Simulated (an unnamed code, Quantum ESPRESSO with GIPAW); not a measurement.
# Reading the 11B spectrum of a model substituted crystal

The structure was built from a prototype and need not be the compound's stable phase.

The model is AlB3H12O12, made from AlH3O3: 3 of 4 Al replaced by B at random, relaxed by DFT. Its 11B parameters were calculated by GIPAW (PBE, shifts against BF3·OEt2), field gradients by PAW.

Simulated spectrum: 11B fast MAS, 14.1 T (192.6 MHz), central transition to second order, lines broadened by 1.8 ppm; rigid lattice, with dipolar and J couplings and satellite transitions left out.

(δ (ppm), intensity): (25.1, 0.00), (24.2, 0.00), (23.3, 0.00), (22.4, 0.00), (21.4, 0.00), (20.5, 0.00), (19.6, 0.01), (18.7, 0.02), (17.7, 0.06), (16.8, 0.15), (15.9, 0.23), (15.0, 0.30), (14.3, 0.31), (14.0, 0.31), (13.1, 0.31), (12.2, 0.26), (11.3, 0.17), (10.3, 0.11), (9.4, 0.06), (8.5, 0.04), (7.6, 0.02), (6.6, 0.02), (5.7, 0.04), (4.8, 0.16), (3.9, 0.53), (2.9, 0.77), (2.0, 0.81), (1.2, 1.00), (1.1, 1.00), (0.2, 0.50), (-0.8, 0.10), (-1.7, 0.03), (-2.6, 0.02), (-3.5, 0.01), (-4.5, 0.01), (-5.4, 0.01), (-6.3, 0.00), (-7.2, 0.00)

Well-separated maxima, weaker and overlapping ones left out (ppm: height): 14.3: 0.31, 1.2: 1.00.

```csv
line,δ_iso (ppm),|C_Q| (MHz),η_Q
1,17.6,2.31,0.51
2,4.1,1.27,0.34
3,1.3,0.56,0.87
```

Q: Sort the B atoms by their surroundings.

In the model: B[3]: line 1; B[4]: lines 2, 3. The classes stand apart in shift or in quadrupolar coupling.

```csv
atom,surroundings,further,mean bond (Å),bridge angle (°),δ_iso (ppm)
B2,B[3],next 1 B,1.385,131,17.6
B3,B[4],"next 1 Al, 1 B",1.496,135,4.1
B4,B[4],next 2 Al,1.487,144,1.3
```

Higher coordination shields B: the mean shift drops by 15 ppm for each further neighbour, judged on single atoms in some classes. Planar BO3 has the far larger coupling (P_Q 2.4 against 1.0 MHz), which broadens its line and pulls it towards the narrow BO4 line, the more so the weaker the magnet. One random arrangement in a small cell stands for the disorder here; a real sample averages over many. The k mesh (2×2×2, shifted) is coarse and was not converged for this cell. The reference line of 11B has a scatter of 0.19 ppm.

Wall times in the study that this comes from, which may hold more runs than are used here (PBE, AlB3H12O12, 28 atoms), on shared hosts:

| program | run | k-mesh | cutoff | hardware | wall time |
| --- | --- | --- | --- | --- | --- |
| unnamed code | SCF and fields at the nuclei | 3×3×3 | 420 eV | 4 threads of Arm Neoverse V2 | 10 s |

Each time is that of one step. Some steps read the files of earlier runs, which need not all be listed here.

[Logs are printed without paths, hosts, clocks, repeated set-up lines and the standing remarks that a program may print on its own settings, such as how far it seeks lower states.]

[Hosts, paths, dates, database ids (printed as entryN), source tags and the programs' standing remarks are cut or masked in the printed files.]

[Where a shifted k mesh is named, it is that of the shielding runs; field gradients and relaxations by the unnamed code can have run on the unshifted mesh.]

[This study's Quantum ESPRESSO runs used a patched development version (8.0dev).]
